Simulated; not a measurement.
# The (100) face of TaRu (slab Ta3Ru4): surface electronic structure, part 2 of 3

Aim: the bands that angle-resolved photoemission would see on the (100) face of TaRu (slab Ta3Ru4), and the vacuum level. Spin–orbit coupling is left out of the bands unless a step names it.

DFT, LDA, plane-wave PAW, default files, scalar-relativistic.

So far, work function, upper face (eV): step 3 (relaxation) 4.39.

**4. Bands by layer**

This is the main run. States are solved along the surface zone's path and weighed by where they lie along the normal, since photoemission sees the top layers.

File input.yaml:

```yaml
crystal:
  lattice:
    - [3.053, 0.0, 0.0]
    - [0.0, 3.389, 0.0]
    - [0.0, 0.0, 22.159]
  atoms:
    - { symbol: Ru, position: [1.0, 1.0, 0.6934329541] }
    - { symbol: Ta, position: [0.5, 0.5, 0.6415590905] }
    - { symbol: Ru, position: [1.0, 1.0, 0.568888488] }
    - { symbol: Ta, position: [0.5, 0.5, 0.5] }
    - { symbol: Ru, position: [1.0, 1.0, 0.431111512] }
    - { symbol: Ta, position: [0.5, 0.5, 0.3584409095] }
    - { symbol: Ru, position: [1.0, 1.0, 0.3065670459] }
kpoints:
  mp_grid: { grid: [12, 12, 1] }
scf:
  occupations: { method: fermi_dirac, width: 0.05 }
  n_extra_bands: 8
hamiltonian:
  xc: lda
  pseudopotentials: { kind: paw }
output:
  forces: true
  write_potential: true
  volumetric_format: []
  efg: { contact_densities: true }
  dos:
    projected: true
    de: 0.05
    e_range: [-30, 12]
    method: { smearing: { sigma: 0.15, scheme: gaussian } }
  eigenstates:
    kpoints:
      - [0.5, 0.0, 0.0]
      - [0.45833333, 0.0, 0.0]
      - [0.41666667, 0.0, 0.0]
      - [0.375, 0.0, 0.0]
      - [0.33333333, 0.0, 0.0]
      - [0.29166667, 0.0, 0.0]
      # [... 40 more points ...]
      - [0.5, 0.08333333, 0.0]
      - [0.5, 0.04166667, 0.0]
    e_range: [-8.0, 4.0]
    unfold:
      supercell_matrix: [[1, 0, 0], [0, 1, 0], [0, 0, 1]]
      layers:
        axis: 3
        edges: [0.112821, 0.396667, 0.448334, 0.551666, 0.603333, 0.887179]
```

The run is started by

```
dft run input.yaml --threads 4 --pin off --max-ram 8192MiB --backend cpu --events-out ev --progress --plain --runs-dir out
```

Numbers of over 12 decimals in the logs are rounded to 6 here.

The program printed:

```text
[...]
Crystal: 7 atoms, lattice volume = 229.271 Å³
Basis set: ecut = 420 eV, 4487 PW (Γ)
Bands: 60, of which v1, the nominal top of the filled ones, is band 52 counted from 1 (51 counted from 0)
Symmetry: 8 space group operations
[...]
k-points: 49 of 144
[...]
SCF iter   1: F=—  HF=-52079.552818 eV  |F-HF|=—  |Δ(HF+E_count)|=         —  Δρ=9.59e-3  dr2=3.33e-1  ethr=1.77e-3  ⟨swp⟩=8.8  Hψ=13656  notcnv=0
[...]
SCF iter   9: F=-52079.511635 eV  HF=-52079.511635 eV  |F-HF|=4.80e-10  |Δ(HF+E_count)|=   1.33e-7  Δρ=1.96e-6  dr2=1.11e-8  ethr=9.71e-11  ⟨swp⟩=14.4  Hψ=24586  notcnv=0
SCF 1 converged in 9 iterations: F = -52079.511635 eV  dr2 = 1.11e-8
[...]
SCF converged after 9 iterations
Free energy (F): -52079.511635 eV
[...]
Internal energy: -52079.471519 eV  (E = F + TS)
E sigma→0 (E₀):  -52079.491577 eV
Entropy (-TS):   -0.040116 eV (-5.731 meV/atom)
Fermi energy:    7.810123 eV
[...]
--- Forces (eV/Å), atoms counted from 1 ---
  atom   1  Ru    -0.00000000     0.00000000     0.00046224
  atom   2  Ta     0.00000000    -0.00000000    -0.00434031
  atom   3  Ru     0.00000000    -0.00000000    -0.63084104
  atom   4  Ta     0.00000000    -0.00000000     0.00000000
  atom   5  Ru    -0.00000000     0.00000000     0.63084104
  atom   6  Ta    -0.00000000     0.00000000     0.00434031
  atom   7  Ru     0.00000000    -0.00000000    -0.00046224
  max |Σ_I F_I| component: 2.82e-17 eV/Å
[...]
atom   1  Ru V_zz =   -10.176640   η = 0.5542   by run symmetry: allowed
            electrostatic potential = -6790.416893 V   contact ρ = 716485.593633 e/Å³
  atom   2  Ta V_zz =   +12.883725   η = 0.0529   by run symmetry: allowed
            electrostatic potential = -14486.007663 V   contact ρ = 8123818.360250 e/Å³
  atom   3  Ru V_zz =    +4.435693   η = 0.3761   by run symmetry: allowed
            electrostatic potential = -6789.841518 V   contact ρ = 716484.661280 e/Å³
  atom   4  Ta V_zz =    +3.519703   η = 0.7624   by run symmetry: allowed
            electrostatic potential = -14485.686249 V   contact ρ = 8123783.154485 e/Å³
  atom   5  Ru V_zz =    +4.435693   η = 0.3761   by run symmetry: allowed
            electrostatic potential = -6789.841518 V   contact ρ = 716484.661280 e/Å³
  atom   6  Ta V_zz =   +12.883725   η = 0.0529   by run symmetry: allowed
            electrostatic potential = -14486.007663 V   contact ρ = 8123818.360250 e/Å³
  atom   7  Ru V_zz =   -10.176640   η = 0.5542   by run symmetry: allowed
            electrostatic potential = -6790.416893 V   contact ρ = 716485.593633 e/Å³
--- Band table (eV; the first three rows and the last of 49) ---
  k-point 0: bands = [... 48 lower, 6.8189, 7.0442, 7.0871, 7.1927, 7.2506, 7.3380, 7.6652, 8.6650, ... 4 higher]
  k-point 1: bands = [... 48 lower, 6.5050, 7.0626, 7.0806, 7.3837, 7.4184, 7.4727, 7.7800, 8.5339, ... 4 higher]
  k-point 2: bands = [... 48 lower, 6.4653, 7.0493, 7.0866, 7.6628, 7.8783, 7.9405, 7.9855, 8.3417, ... 4 higher]
  k-point 48: bands = [... 48 lower, 6.9035, 7.4489, 7.5931, 8.3412, 8.4138, 8.4493, 8.4585, 8.8784, ... 4 higher]
```

Elapsed: 17 s, on 4 threads of Arm Neoverse V2, shared host; peak memory 0.96 GiB; 67 s of CPU time.

This step gave:

- free energy: -52079.5116 eV
- energy at zero smearing: -52079.4916 eV
- smearing term TS: 0.04012 eV
- Fermi energy: 7.810 eV
- share of occupied states in no projected shell: 0.0129 of the occupied states in the window
- DOS at the Fermi level: 4.886 states/eV/cell
- work function, upper face: 4.356 eV
- work function, lower face: 4.356 eV

A(k,E), total over k along the path and E. Zero: Fermi level.

Values in eV⁻¹, 12 rows by 16 columns, each cell a mean:
```
3.7 3.3 4.8 5.0 4.2 2.9 4.1 3.2 2.2 3.2 3.4 4.1 4.7 5.0 6.0 5.0
2.1 2.3 3.0 2.2 1.6 4.6 4.1 3.5 4.5 2.6 2.2 3.6 5.3 5.9 3.5 1.9
2.5 1.2 0.6 3.7 6.0 3.5 2.7 4.0 4.5 5.9 5.5 4.0 1.7 1.0 1.2 2.0
3.0 4.4 4.7 5.5 5.4 3.8 3.7 5.0 5.0 4.5 4.0 4.0 4.5 3.3 4.4 3.2
2.8 5.1 5.2 5.3 4.2 4.8 5.6 3.8 2.7 3.3 5.6 5.5 5.1 5.1 2.8 2.7
4.8 3.4 4.5 3.5 4.0 5.9 5.9 5.6 4.9 4.9 5.0 4.8 4.6 3.6 3.4 4.7
4.9 4.1 4.0 3.7 3.2 1.8 2.2 3.6 5.5 6.9 5.4 5.3 5.3 5.4 5.4 5.1
4.6 5.7 3.7 2.6 2.6 3.4 3.7 3.1 2.1 2.2 3.9 3.3 3.7 4.5 4.5 4.3
2.9 2.0 3.5 2.8 2.6 3.4 2.8 2.5 3.6 4.5 2.6 1.7 1.9 3.8 4.9 3.3
2.8 3.0 1.4 2.4 2.7 1.7 2.2 3.4 2.5 0.6 0.4 1.2 1.1 0.4 1.0 2.5
0.2 0.7 1.3 0.8 0.6 1.2 1.4 0.3 0.2 0.1 0.1 0.1 0.1 0.1 0.1 0.2
0.1 0.1 0.9 0.8 0.9 1.0 0.3 0.1 0.1 0.1 0.1 0.1 0.1 0.1 0.1 0.1
```
Columns: k along the path (Å⁻¹) from 0 to 3.91 (not evenly spaced); rows upwards: E (eV) from -7.7 to 1.40.

A(k,E), top over k along the path and E. Zero: Fermi level.

Ten even steps from '_' (0.01 eV⁻¹) to '@' (3.16 eV⁻¹), each cell a mean:
```
--::::::--====----::..::**++::..----::::..--++++::..--==----
::::--==::::--==----==**====--::::..::::======--++**++----::
......::==::..____::**==::::------..__..--====**%%%%==::....
__..____..==--..::++--......--==++++::==::--..::..::--::..__
::::________==**##==......::::::::++@@==--::..__________..::
::::::____..==##**==----::..::::--::::--**==++::..::::..::::
..::--====##******==--::::==----==++++++::--::====..::++::..
__..--========--==++++==++++++++++==--==::....::++==::::::__
--==++**++==----::..--====::....__..::**@@@@@@##++==--..::--
==++======::::--==++++++**======::..--====++==++====--::::==
==--::::--::::....::==++==++++++++##**++++==++++--::--==++++
::::::--::++--------::..::----==**%%++==------==++######==::
##**==--==::--::::::..::....::--==----::::----::::::::--++##
--==****==--......::--::==++==--......----::::::----====----
::::::--::....::::..::====..______..--::..::::::------::::::
::......::--..__..::--::........::--::....______..::==--::::
----......--==--==--..____..::::--..____..........____::----
..::--..____..::::......::----::..______________________....
______....____________....__________________________________
__________..______....______________________________________
____________..::....________________________________________
____________________________________________________________
```
Columns: k along the path (Å⁻¹) from 0 to 3.91 (not evenly spaced); rows upwards: E (eV) from -7.7 to 1.40.

A(k,E), middle over k along the path and E. Zero: Fermi level.

Ten even steps from '_' (0.01 eV⁻¹) to '@' (2.05 eV⁻¹), each cell a mean:
```
--..::--##%%==::==::____..::....::::::==::::--==--..--++++==
++++==##**++##**==::::----::......::==::--------++%%##**++++
::==++==--::::....::====------====--..__....::--==----::..::
....______--------++****##++++++==::..........::____......__
::::________--++++==....--++==--::----::::....__________..::
==----______..::::::::::::::--====........::==::..--::..--==
--====++==--::::::--::..::++++++==----::::==------..--**==--
__..==--------==----====++++++++####------..__----------..__
....::--==++++==----==++==::..____::**++==--==--==++++::....
====----------++**##++====::....____--##====::::==--::..--==
--::....--::--....::====--====--::--==--**++++++::--::::::--
::....::::==::::::......::--==++##%%******====++**======::::
==++==----....________..__..::::------==**@@@@##==::--======
--==++==----::....::::..::::........::----::::--==----====--
++--::----..::----::::----..____..--==::........--++==++++++
::..::::----::....--====--::----**##**==::......--**%%==::::
--==::::--==========::....::++++--::__..--++++++--..::------
--==++..____::----::::::--++----::____________________..::--
____....________________::..________________________________
______....____________....__________________________________
________::____________::____________________________________
__________::________::______________________________________
```
Columns: k along the path (Å⁻¹) from 0 to 3.91 (not evenly spaced); rows upwards: E (eV) from -7.7 to 1.40.

Peaks of A(k,E) at the labelled points: for each region the eleven nearest the zero at most, each over 6 % of that point's highest, and the highest may be left out; weight and spread sum the levels within three half widths or 0.3 eV, so near peaks share levels. Peaks of the spectral function, the first 40 of 114 rows:

```csv
point,weight on,E (eV),A (1/eV),weight near the peak,rms spread of levels (eV)
X,total,-1.1,4.903,3,0.132
X,total,-1,5.24,3,0.132
X,total,-0.82,4.598,2,0.089
X,total,-0.34,3.665,1,0
X,total,0.38,3.793,1,0
X,total,0.76,4.547,2,0.099
X,total,0.96,4.954,3,0.171
X,total,1.2,5.506,3,0.15
X,total,1.3,5.566,3,0.144
X,top,-2.18,1.745,0.591,0.046
X,top,-0.98,1.357,0.626,0.113
X,top,-0.34,1.111,0.315,0
X,top,0.38,0.869,0.232,0
X,top,0.96,1.412,0.649,0.138
X,top,1.18,1.28,0.756,0.151
X,top,1.3,1.219,0.743,0.152
X,middle,-2.22,0.487,0.127,0.046
X,middle,-1.1,1.388,0.791,0.13
X,middle,-1,1.389,0.791,0.13
X,middle,-0.82,1.071,0.484,0.089
X,middle,-0.34,0.925,0.257,0
X,middle,0.38,0.627,0.143,0
X,middle,0.76,1.705,0.531,0.054
X,middle,1.18,1.171,0.421,0.1
Γ,total,-2.26,5.533,4,0.218
Γ,total,-1.96,5.153,3,0.188
Γ,total,-1.78,5.235,3,0.192
Γ,total,-1.4,8.822,3,0.051
Γ,total,-0.98,5.368,3,0.118
Γ,total,-0.72,9.526,6,0.167
Γ,total,-0.6,9.785,5,0.107
Γ,total,-0.16,4.199,1,0
Γ,total,0.94,8.588,4,0.137
Γ,total,1.2,4.409,3,0.129
Γ,top,-2.36,1.613,0.926,0.147
Γ,top,-2.24,1.806,0.812,0.136
Γ,top,-1.96,0.874,0.655,0.189
Γ,top,-1.78,0.948,0.477,0.196
Γ,top,-1.4,3.515,1.163,0.043
Γ,top,-0.72,3.927,2.132,0.125
```

The DOS has structure finer than the step of the table below, so its rows give means over 0.5 eV, whole bins alone (the curve runs from -10.0 to 1.18 eV). Peaks (eV: height): total -3.23: 12.2, -1.52: 12.3, 0.97: 11.1; Ru 4d -3.23: 8.29, -1.52: 9.89, 0.97: 4.84; Ta 5d -3.23: 3.29, 1.07: 4.86; Ru 5s -5.33: 0.609, -4.22: 0.604, -2.33: 0.599, 0.57: 0.784; Ta 6s -5.62: 1.14, -1.23: 0.302, 0.28: 0.199.

* holds the states left over by the projection beside any projected weight of its own, shared among the starred shells. DOS against E, zero at the Fermi level; means over each step; values in states/eV/cell:

```csv
E (eV),total,Ru 4d,Ta 5d,Ru 5s,Ta 6s,Ru 5p*,Ta 6p*
-9.0,0,0,0,0,0,0,0
-8.5,0.0143,1.6e-5,4.1e-5,0.00694,0.00721,5.3e-5,6.2e-5
-8.0,0.248,8.1e-4,0.00102,0.119,0.124,0.00122,0.00164
-7.5,0.344,0.00376,0.00385,0.160,0.170,0.00265,0.00396
-7.0,0.651,0.0163,0.0225,0.284,0.312,0.00703,0.00869
-6.5,0.873,0.0563,0.0561,0.342,0.395,0.0108,0.0128
-6.0,1.90,0.498,0.332,0.418,0.616,0.0203,0.0190
-5.5,5.20,2.08,1.39,0.572,1.08,0.0414,0.0316
-5.0,5.82,2.94,1.85,0.377,0.574,0.0335,0.0388
-4.5,7.77,4.39,2.47,0.423,0.375,0.0445,0.0598
-4.0,9.01,5.44,2.77,0.556,0.103,0.0510,0.0824
-3.5,10.5,6.95,2.85,0.392,0.0845,0.0775,0.104
-3.0,10.4,6.90,2.80,0.311,0.166,0.0869,0.0995
-2.5,9.88,6.57,2.36,0.490,0.239,0.106,0.120
-2.0,8.88,6.14,1.83,0.431,0.197,0.139,0.139
-1.5,11.2,8.79,1.43,0.445,0.204,0.150,0.148
-1.0,6.35,4.85,0.859,0.272,0.177,0.107,0.0904
-0.5,2.92,1.86,0.637,0.191,0.124,0.0659,0.0484
0.0,4.97,2.42,1.78,0.405,0.128,0.140,0.103
0.5,8.66,3.84,3.60,0.661,0.188,0.219,0.156
```

This run's widths, added to any smearing of the DOS itself: Gaussian 0.35 eV, Lorentzian 0.2 eV plus 0.05 an eV of depth. Intensity against binding energy, zero at the Fermi level; values in % of the maximum within 13 eV:

```csv
binding energy (eV),21.2 eV,150 eV,1486.7 eV,9251.7 eV
-1.0,2.21,1.92,2.28,2.31
-0.5,4.13,3.53,4.27,4.43
0.0,20.3,16.2,21.2,24.2
0.5,32.5,29.1,33.3,33.2
1.0,63.7,62.6,64.3,53.4
1.5,99.4,99.5,99.4,80.5
2.0,87.2,79.9,88.3,82.1
2.5,88.6,74.7,91.3,91.3
3.0,93.5,74.9,95.9,97.1
3.5,90.1,68.4,93.6,97.1
4.0,76.7,54.3,80.1,90.4
4.5,60.9,40.5,65.2,80.4
5.0,43.5,27.3,48.1,67.0
5.5,29.6,18.9,33.8,55.7
6.0,13.3,9.18,15.8,31.4
6.5,5.54,4.30,7.07,17.8
7.0,3.04,2.57,4.13,12.0
7.5,1.93,1.65,2.63,7.77
8.0,1.36,1.16,1.82,5.12
8.5,1.03,0.819,1.24,2.67
9.0,0.816,0.628,0.929,1.60
9.5,0.668,0.510,0.744,1.17
10.0,0.560,0.426,0.616,0.915
```

Maxima picked by a test of local sharpness, so broad peaks and shoulders can be missing; peaks within 0.45 eV of a curve's cut are left out. Valence peaks, by row:

```csv
photon energy (eV),binding energy (eV),height (% of the maximum within 13 eV),main shell,its share (%)
21.2,3.2,95.64,Ru 4d,68.57
21.2,1.55,100,Ru 4d,83.89
150,3.15,75.6,Ru 4d,93.73
150,1.5,100,Ru 4d,96.85
1487,3.25,98.4,Ru 4d,72.04
1487,1.55,100,Ru 4d,84.31
9252,3.25,100,Ta 5d,56.85
9252,1.65,81.9,Ru 4d,47.79
9252,0.3,34.43,Ta 5d,50.85
```

From the Fermi level. Table of planar mean, electrostatic potential by z:

```csv
z (Å),"planar mean, electrostatic potential (eV)"
0.0,4.36
0.5,4.36
1.0,4.36
1.5,4.36
2.0,4.36
2.5,4.36
3.0,4.35
3.5,4.34
4.0,4.32
4.5,4.22
5.0,3.92
5.5,2.86
6.0,-1.49
6.5,-13.5
7.0,-18.3
7.5,-15.3
8.0,-15.2
8.5,-9.27
9.0,-9.89
9.5,-16.9
10.0,-12.2
10.5,-9.45
11.0,-14.6
11.5,-11.3
12.0,-10.0
12.5,-16.7
13.0,-12.6
13.5,-7.89
14.0,-13.8
14.5,-15.3
15.0,-17.4
15.5,-16.5
16.0,-4.86
16.5,2.13
17.0,3.71
17.5,4.16
18.0,4.30
18.5,4.34
19.0,4.35
19.5,4.35
20.0,4.36
20.5,4.36
21.0,4.36
21.5,4.36
22.0,4.36
```

Shapes are the site's partial DOS without matrix elements, which overweights lines from ligand s bands. Table of intensity by emission energy less the core level's binding energy, zero at the Fermi level; read off at these points; values in % of the unpolarised maximum:

```csv
emission energy less the core level's binding energy (eV),Ru L-beta2,Ta L-beta5
-10.00,4.57,16.9
-9.50,5.37,19.5
-9.00,6.40,22.8
-8.50,7.79,26.8
-8.00,9.71,31.7
-7.50,12.4,37.8
-7.00,16.5,45.2
-6.50,22.7,53.9
-6.00,31.6,63.6
-5.50,43.3,73.7
-5.00,56.6,83.3
-4.50,70.2,91.5
-4.00,82.8,97.2
-3.50,92.8,99.8
-3.32,95.4,100.0
-3.00,98.4,99.2
-2.50,100.0,95.5
-2.00,98.3,89.2
-1.50,91.3,81.1
-1.00,76.3,72.1
-0.50,57.6,62.7
0.00,40.9,53.7
0.50,28.2,45.4
1.00,19.8,38.1
```

Sums over each group's atoms; left-over states aren't shared out by site. Site centres, by row:

```csv
group,element,shell,occupied states,centre of occupied part (eV),centre up to the window's top (eV)
layer 1,Ru,5s,0.7506,-3.258,-2.237
layer 1,Ru,4d,7.37,-2.507,-2.138
layer 2,Ta,6s,0.8348,-4.732,-4.255
layer 2,Ta,5d,3.714,-3.306,-2.216
layer 3,Ru,5s,0.7395,-4.643,-3.966
layer 3,Ru,4d,7.295,-3.082,-2.506
middle,Ta,6s,0.8314,-4.963,-4.617
middle,Ta,5d,3.74,-3.186,-1.95
other layers,Ru,5s,1.49,-3.945,-3.023
other layers,Ru,4d,14.67,-2.793,-2.325
other layers,Ta,6s,0.8348,-4.732,-4.255
other layers,Ta,5d,3.714,-3.306,-2.216
```

The spectra weight each projected shell by its atomic cross section (Dirac–Hartree–Slater) and angular factor, for linear light with the analyser at 54.7° from the polarisation. Broadening, on top of any smearing of the DOS itself: a Gaussian of 0.35 eV and a Lorentzian of 0.2 eV plus 0.05 times the binding energy (full widths), Fermi edge at 77 K. Each atom is damped by exp[−depth/(λ cos θ)], θ = 75° from the normal, λ from the universal curve. The files freeze Ta 4f, so the spectra stop above those lines. Curves are cut 10 eV under the photon energy, above any shell that the free atom's threshold puts out of reach, or at the lower edge of the window: 10.1 eV at 21.2 eV, 10.1 eV at 150 eV, 10.1 eV at 1486.7 eV and 10.1 eV at 9251.7 eV. A star in tables and legends marks shells that hold the states left over by the projection (1.3 % of the filled ones), a stand-in for orbitals that the files don't project on. Dipole terms alone, which is rough above 3 keV; no background, satellites or final-state effects.

Share of each shell in the spectrum's area (%), by photon energy:

```csv
shell,21.2 eV,150 eV,1486.7 eV,9251.7 eV
Ru 5s,0.0,1.8,1.4,8.5
Ru 4d,70.4,93.0,72.5,32.4
Ta 6s,0.0,0.6,1.0,9.3
Ta 5d,29.5,4.4,24.9,49.1
```

(Part 2 of 3 ends here.)

[Logs are printed without paths, hosts, clocks, repeated set-up lines and the standing remarks that a program may print on its own settings, such as how far it seeks lower states.]

[Hosts, paths, dates, database ids (printed as entryN), source tags and the programs' standing remarks are cut or masked in the printed files.]

[Maps of the electrostatic potential energy from the program leave out the sawtooth potential of an applied field or a dipole correction, so their vacuum need not be flat; work functions include it.]
